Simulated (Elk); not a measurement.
# Does MnGa4 carry moments in Elk?

Aim: find out whether MnGa4 carries moments when they start parallel, and what they gain.

Method: PBE; all-electron APW+lo, Dirac cores, scalar-relativistic bands, in Elk 11.2.3 (patched build).

Experimental background.

“Antiferromagnetic ground state in the MnGa4 intermetallic compound” (2018, arxiv:1802.03256) reports for MnGa4, cubic PtHg4 type, by neutron powder diffraction (annealed stoichiometric polycrystalline sample, 1.5 K): moment (ordered moment per Mn) 0.8 ± 0.03 μB.

### Step 1. The structure

The structure is cubic, space group Im-3m (No. 229). Conventional cell: a = 5.544 Å, b = 5.544 Å, c = 5.544 Å, α = 90.00°, β = 90.00°, γ = 90.00°. Nearest to Mn lie 8 Ga at 2.40 Å. Ga has 2 Mn at 2.40 Å nearest. Farther neighbours are not listed.

Coordinates:

```cif
data_structure
_symmetry_space_group_name_H-M 'P 1'
_symmetry_Int_Tables_number 1
_cell_length_a 4.8010
_cell_length_b 4.8010
_cell_length_c 4.8010
_cell_angle_alpha 109.471
_cell_angle_beta 109.471
_cell_angle_gamma 109.471
_cell_volume 85.19
loop_
_atom_site_label
_atom_site_type_symbol
_atom_site_fract_x
_atom_site_fract_y
_atom_site_fract_z
_atom_site_occupancy
Mn1 Mn 0.00000 0.00000 0.00000 1
Ga2 Ga 0.00000 0.00000 0.50000 1
Ga3 Ga 0.00000 0.50000 0.00000 1
Ga4 Ga 0.50000 0.00000 0.00000 1
Ga5 Ga 0.50000 0.50000 0.50000 1
```

The cell comes from a database of computed structures and need not be the stable phase.

### Step 2. Order 1, typed as ferro +

Parallel moments need no larger cell; this start tests for a ferromagnetic state only.

The last three numbers of an atom's line are a seed field in its sphere. It points against the wanted moment and shrinks by the factor reducebf each loop.

Input file elk.in:

```
tasks
  0

xctype
  20

rgkmax
  7.0

nempty
  12

swidth
  0.001837

reducebf
  0.5

epsengy
  1e-05

maxscl
  100

lmaxi
  3

spinpol
  .true.

sppath
  './'

avec
  -5.23806455170 5.23806455170 5.23806455170
  5.23806455170 -5.23806455170 5.23806455170
  5.23806455170 5.23806455170 -5.23806455170

atoms
  2
  'Mn.in'
  1
  0.0000000000 0.0000000000 0.0000000000   0.000000 0.000000 -0.175000
  'Ga.in'
  4
  0.0000000000 0.0000000000 0.5000000000   0.000000 0.000000 0.000000
  0.0000000000 0.5000000000 0.0000000000   0.000000 0.000000 0.000000
  0.5000000000 0.0000000000 0.0000000000   0.000000 0.000000 0.000000
  0.5000000000 0.5000000000 0.5000000000   0.000000 0.000000 0.000000

ngridk
  8 8 8
```

Run with:

```bash
OMP_NUM_THREADS=2 elk
```

Numbers of over 12 decimals in the logs are rounded to 6 here.

Log:

```text
Warning(gndstate): core states of species 2 leak from the muffin-tin :   0.1707717737E-02

--- INFO.OUT ---
┌─────────────────────────┐
│ Elk code version 11.2.3 │
└─────────────────────────┘

All units are atomic (Hartree, Bohr, etc.)

┌─────────────────────────────────────────────────┐
│ Ground-state run starting from atomic densities │
└─────────────────────────────────────────────────┘

Lattice vectors :
  -5.238064552       5.238064552       5.238064552
   5.238064552      -5.238064552       5.238064552
   5.238064552       5.238064552      -5.238064552

Reciprocal lattice vectors :
  0.4885160594E-17  0.5997621111      0.5997621111
  0.5997621111      0.4885160594E-17  0.5997621111
  0.5997621111      0.5997621111      0.4885160594E-17

Unit cell volume      :    574.8738183
Brillouin zone volume :   0.4314863637

Muffin-tin inner radius fraction :   0.1000000000E-01

Nuclei treated as point charges

Species : 1 (Mn)
 parameters loaded from : Mn.in
 name : manganese
 nuclear charge    :   -25.00000000
 electronic charge :    25.00000000
 atomic mass :    100145.9370
 muffin-tin radius :    2.243148484
 number of radial points in muffin-tin :    993
 inner part over the whole radius :   0.9996597276E-02
 number on inner part of muffin-tin    :    699
 approximate nuclear radius :   0.7074591925E-04
 number of mesh points to nuclear radius :    331
 atomic positions (lattice), magnetic fields (Cartesian) :
  1 :   0.00000000  0.00000000  0.00000000    0.00000000  0.00000000 -0.17500000

Species : 2 (Ga)
 parameters loaded from : Ga.in
 name : gallium
 nuclear charge    :   -31.00000000
 electronic charge :    31.00000000
 atomic mass :    127097.2539
 muffin-tin radius :    2.243148484
 number of radial points in muffin-tin :    993
 inner part over the whole radius :   0.9993306840E-02
 number on inner part of muffin-tin    :    701
 approximate nuclear radius :   0.7562051033E-04
 number of mesh points to nuclear radius :    340
 atomic positions (lattice), magnetic fields (Cartesian) :
  1 :   0.00000000  0.00000000  0.50000000    0.00000000  0.00000000  0.00000000
  2 :   0.00000000  0.50000000  0.00000000    0.00000000  0.00000000  0.00000000
  3 :   0.50000000  0.00000000  0.00000000    0.00000000  0.00000000  0.00000000
  4 :   0.50000000  0.50000000  0.50000000    0.00000000  0.00000000  0.00000000

Total number of atoms per unit cell :    5
Total muffin-tin volume :    236.3919488
 ratio of muffin-tin to unit cell volume :   0.4112066706

Spin treatment :
 spin-polarised
 global magnetic field (Cartesian) :    0.000000000       0.000000000       0.000000000
 collinear magnetisation in z-direction

Number of Bravais lattice symmetries :   48
Number of crystal symmetries         :   48
Crystal has inversion symmetry
Real symmetric eigensolver will be used

k-point grid :      8     8     8
k-point offset :    0.000000000       0.000000000       0.000000000
k-point set is reduced with full crystal symmetry group
Total number of k-points :       29

Muffin-tin radius times maximum |G+k| :    7.000000000
 using average radius
Maximum |G+k| for APW functions       :    3.120613749
Maximum (1/2)|G+k|²                   :    4.869115084
Maximum |G| for potential and density :    12.00000000
Constant for pseudocharge density :    7
 order of it for each species :   14  14
 order of it for pair densities of each species (exact exchange by exxq0 0: 14) :   10  10
Radial integration step length :    1

G-vector grid sizes :     35    35    35
Number of G-vectors :    16757

Maximum angular momentum used for
 APW functions            :    8
 outer part of muffin-tin :    6
 inner part of muffin-tin :    3

Total nuclear charge    :   -149.0000000
Total core charge       :    82.00000000
Total valence charge    :    67.00000000
Total excess charge     :    0.000000000
Total electronic charge :    149.0000000

Effective Wigner radius, rₛ :   0.9729694796

Number of empty states         :     60
Total number of valence states :    188
Total number of core states    :     82

Third-order local-orbitals added for an l without core states : T
Total number of local-orbitals :     99

Exchange-correlation functional :     20     0     0
 Perdew-Burke-Ernzerhof, Phys. Rev. Lett. 77, 3865 (1996)
 gradient requirement :    1
 generalised gradient approximation (GGA)

Smearing type :    3
 Fermi-Dirac
Smearing width :   0.1837000000E-02
Effective electronic temperature (K) :    580.0787206

Mixing type :    3
 Broyden mixing, J. Phys. A: Math. Gen. 17, L317 (1984)

Kohn-Sham potential initialised from atomic data

┌──────────────────────────────┐
│ Self-consistent loop started │
└──────────────────────────────┘

┌─────────────────┐
│ Loop number : 1 │
└─────────────────┘

Energies :
 Fermi                       :     0.129493
 sum of occupied eigenvalues :     -5144.0942464727
 electron kinetic            :      9108.7079010674
 core electron kinetic       :      8447.3691188832
 Coulomb                     :     -17687.436970047
 Coulomb potential           :     -13761.931768283
 nuclear-nuclear             :     -1268.2960072395
 electron-nuclear            :     -19111.229352885
 Hartree                     :      2692.0883900776
 Madelung                    :     -10806.471085906
 xc potential                :     -490.81240485561
 xc effective B-field        :    -0.26741993142741E-01
 external B-field            :      0.000000
 exchange                    :     -348.94402452951
 correlation                 :     -7.206897
 electron entropic           :    -0.52672262584623E-03
 total energy                :     -8934.8805177180
 (external B-field energy excluded from total)

Density of states at Fermi energy :    47.25804130
 (states/Hartree/unit cell)

Estimated indirect band gap :   0.5994215796E-03
 from k-point 2 to k-point 18
Estimated direct band gap   :   0.8027582814E-02
 at k-point 20

Charges :
 core                        :    82.00000000
 valence                     :    67.00000000
 interstitial                :    6.675076200
 muffin-tins (core leakage)
  species : 1 (Mn)
   atom 1                    :    25.85157510     ( -0.2207845302E-06)
  species : 2 (Ga)
   atom 1                    :    29.11833717     (  0.1790612754E-02)
   atom 2                    :    29.11833717     (  0.1790612754E-02)
   atom 3                    :    29.11833717     (  0.1790612754E-02)
   atom 4                    :    29.11833717     (  0.1790612754E-02)
 total in muffin-tins        :    142.3249238
 total calculated charge     :    148.9924079
 total charge                :    149.0000000
 error                       :   0.7592131924E-02

Moments :
 interstitial                :  -0.2887828342E-01
 muffin-tins
  species : 1 (Mn)
   atom 1                    :    1.106276668
  species : 2 (Ga)
   atom 1                    :  -0.2007513211E-01
   atom 2                    :  -0.2007513211E-01
   atom 3                    :  -0.2007513211E-01
   atom 4                    :  -0.2007513211E-01
 total in muffin-tins        :    1.025976139
 total moment                :   0.9970978558

┌─────────────────┐
│ Loop number : 2 │
└─────────────────┘

Energies :
 Fermi                       :     0.132741
 sum of occupied eigenvalues :     -5143.8407382086
 electron kinetic            :      9108.9556076340
 core electron kinetic       :      8447.9085963406
 Coulomb                     :     -17686.835426158
 Coulomb potential           :     -13763.486125802
 nuclear-nuclear             :     -1268.2960072395
 electron-nuclear            :     -19108.423299905
 Hartree                     :      2689.8838809863
 Madelung                    :     -10805.092363257
 xc potential                :     -489.25040728181
 xc effective B-field        :    -0.28675422719075E-01
 external B-field            :      0.000000
 exchange                    :     -348.82151169853
 correlation                 :     -7.206077
 electron entropic           :    -0.53577057922516E-03
 total energy                :     -8933.9079427826
 (external B-field energy excluded from total)

Density of states at Fermi energy :    47.98963127
 (states/Hartree/unit cell)

Estimated indirect band gap :   0.2596633959E-02
 from k-point 2 to k-point 17
Estimated direct band gap   :   0.6348514306E-02
 at k-point 17

Charges :
 core                        :    82.00000000
 valence                     :    67.00000000
 interstitial                :    6.764244178
 muffin-tins (core leakage)
  species : 1 (Mn)
   atom 1                    :    25.68274919     ( -0.2207842638E-06)
  species : 2 (Ga)
   atom 1                    :    29.13825166     (  0.1788095701E-02)
   atom 2                    :    29.13825166     (  0.1788095701E-02)
   atom 3                    :    29.13825166     (  0.1788095701E-02)
   atom 4                    :    29.13825166     (  0.1788095701E-02)
 total in muffin-tins        :    142.2357558
 total calculated charge     :    148.9924216
 total charge                :    149.0000000
 error                       :   0.7578359465E-02

Moments :
 interstitial                :  -0.4913701131E-01
 muffin-tins
  species : 1 (Mn)
   atom 1                    :    1.152790213
  species : 2 (Ga)
   atom 1                    :  -0.2605462617E-01
   atom 2                    :  -0.2605462617E-01
   atom 3                    :  -0.2605462617E-01
   atom 4                    :  -0.2605462617E-01
 total in muffin-tins        :    1.048571708
 total moment                :   0.9994346965

RMS change in Kohn-Sham potential (target) :    3.107852172     (  0.1000000000E-05)
Absolute change in total energy (target)   :   0.9725749353     (  0.1000000000E-04)

[... loops 3 to 20 left out ...]

┌──────────────────┐
│ Loop number : 21 │
└──────────────────┘

Energies :
 Fermi                       :     0.249547
 sum of occupied eigenvalues :     -5133.5236163376
 electron kinetic            :      9103.9261282276
 core electron kinetic       :      8447.1010598956
 Coulomb                     :     -17683.911878054
 Coulomb potential           :     -13775.738193952
 nuclear-nuclear             :     -1268.2960072395
 electron-nuclear            :     -19089.680303570
 Hartree                     :      2674.0644327559
 Madelung                    :     -10796.042781078
 xc potential                :     -461.69925965167
 xc effective B-field        :    -0.12290985335400E-01
 external B-field            :      0.000000
 exchange                    :     -347.96028218307
 correlation                 :     -7.201280
 electron entropic           :    -0.57261985308357E-03
 total energy                :     -8935.1478848667
 (external B-field energy excluded from total)

Density of states at Fermi energy :    49.81213884
 (states/Hartree/unit cell)

Estimated indirect band gap :   0.1104707214E-02
 from k-point 26 to k-point 3
Estimated direct band gap   :   0.3965004293E-02
 at k-point 3

Charges :
 core                        :    82.00000000
 valence                     :    67.00000000
 interstitial                :    7.624643263
 muffin-tins (core leakage)
  species : 1 (Mn)
   atom 1                    :    23.81375914     ( -0.2207850223E-06)
  species : 2 (Ga)
   atom 1                    :    29.39039940     (  0.1707717745E-02)
   atom 2                    :    29.39039940     (  0.1707717745E-02)
   atom 3                    :    29.39039940     (  0.1707717745E-02)
   atom 4                    :    29.39039940     (  0.1707717745E-02)
 total in muffin-tins        :    141.3753567
 total calculated charge     :    148.9928246
 total charge                :    149.0000000
 error                       :   0.7175446907E-02

Moments :
 interstitial                :   0.1962945138E-01
 muffin-tins
  species : 1 (Mn)
   atom 1                    :   0.6904766708
  species : 2 (Ga)
   atom 1                    :  -0.1040625167E-01
   atom 2                    :  -0.1040625167E-01
   atom 3                    :  -0.1040625167E-01
   atom 4                    :  -0.1040625167E-01
 total in muffin-tins        :   0.6488516642
 total moment                :   0.6684811155

RMS change in Kohn-Sham potential (target) :   0.1077564466E-06 (  0.1000000000E-05)
Absolute change in total energy (target)   :   0.6917469364E-05 (  0.1000000000E-04)

Convergence targets achieved

┌──────────────────┐
│ Loop number : 22 │
└──────────────────┘

Energies :
 Fermi                       :     0.249547
 sum of occupied eigenvalues :     -5133.5236136421
 electron kinetic            :      9103.9261242345
 core electron kinetic       :      8447.1010610169
 Coulomb                     :     -17683.911871983
 Coulomb potential           :     -13775.738197071
 nuclear-nuclear             :     -1268.2960072395
 electron-nuclear            :     -19089.680288169
 Hartree                     :      2674.0644234250
 Madelung                    :     -10796.042773448
 xc potential                :     -461.69924983992
 xc effective B-field        :    -0.12291023625196E-01
 external B-field            :      0.000000
 exchange                    :     -347.96028167745
 correlation                 :     -7.201280
 electron entropic           :    -0.57261939097630E-03
 total energy                :     -8935.1478822757
 (external B-field energy excluded from total)

Density of states at Fermi energy :    49.81208758
 (states/Hartree/unit cell)

Estimated indirect band gap :   0.1104618966E-02
 from k-point 26 to k-point 3
Estimated direct band gap   :   0.3964946134E-02
 at k-point 3

Charges :
 core                        :    82.00000000
 valence                     :    67.00000000
 interstitial                :    7.624643567
 muffin-tins (core leakage)
  species : 1 (Mn)
   atom 1                    :    23.81375850     ( -0.2207844076E-06)
  species : 2 (Ga)
   atom 1                    :    29.39039948     (  0.1707717737E-02)
   atom 2                    :    29.39039948     (  0.1707717737E-02)
   atom 3                    :    29.39039948     (  0.1707717737E-02)
   atom 4                    :    29.39039948     (  0.1707717737E-02)
 total in muffin-tins        :    141.3753564
 total calculated charge     :    148.9928246
 total charge                :    149.0000000
 error                       :   0.7175446794E-02

Moments :
 interstitial                :   0.1962898045E-01
 muffin-tins
  species : 1 (Mn)
   atom 1                    :   0.6904789845
  species : 2 (Ga)
   atom 1                    :  -0.1040661984E-01
   atom 2                    :  -0.1040661984E-01
   atom 3                    :  -0.1040661984E-01
   atom 4                    :  -0.1040661984E-01
 total in muffin-tins        :   0.6488525051
 total moment                :   0.6684814856

┌──────────────────────────────┐
│ Self-consistent loop stopped │
└──────────────────────────────┘

Warning : core states of species 2 leak from the muffin-tin :   0.1707717737E-02

Wrote STATE.OUT
```

Elapsed: 22 min, on 2 threads of Intel Xeon Platinum 8375C at 2.90GHz (Ice Lake), shared host; peak memory 0.28 GiB.

Spin moment in the muffin-tin sphere by atom:

| atom | spin moment in the muffin-tin sphere (μB) |
| --- | --- |
| Mn1 | 0.690 |
| Ga2 | -0.010 |
| Ga3 | -0.010 |
| Ga4 | -0.010 |
| Ga5 | -0.010 |

Read from the output:

| Property | Result |
| --- | --- |
| density of states at the Fermi level | 1.831 states/eV/cell |
| moment between the spheres | 0.01963 μB |
| magnetization | 0.6685 μB |
| final state | ferromagnetic |

After 22 cycles the largest moment stands at 0.690 μB.

[end of part 1 of 2]

[Logs and program files are shortened in this print: banners, set-up blocks, solver, clock and traceback lines can be left out without a mark of their own.]

[Logs are printed without paths, hosts, clocks, repeated set-up lines and the standing remarks that a program may print on its own settings, such as how far it seeks lower states.]

[Hosts, paths, dates, database ids (printed as entryN), source tags and the programs' standing remarks are cut or masked in the printed files.]

[Where a cell is said to come from a database of computed structures, the database is the Materials Project.]
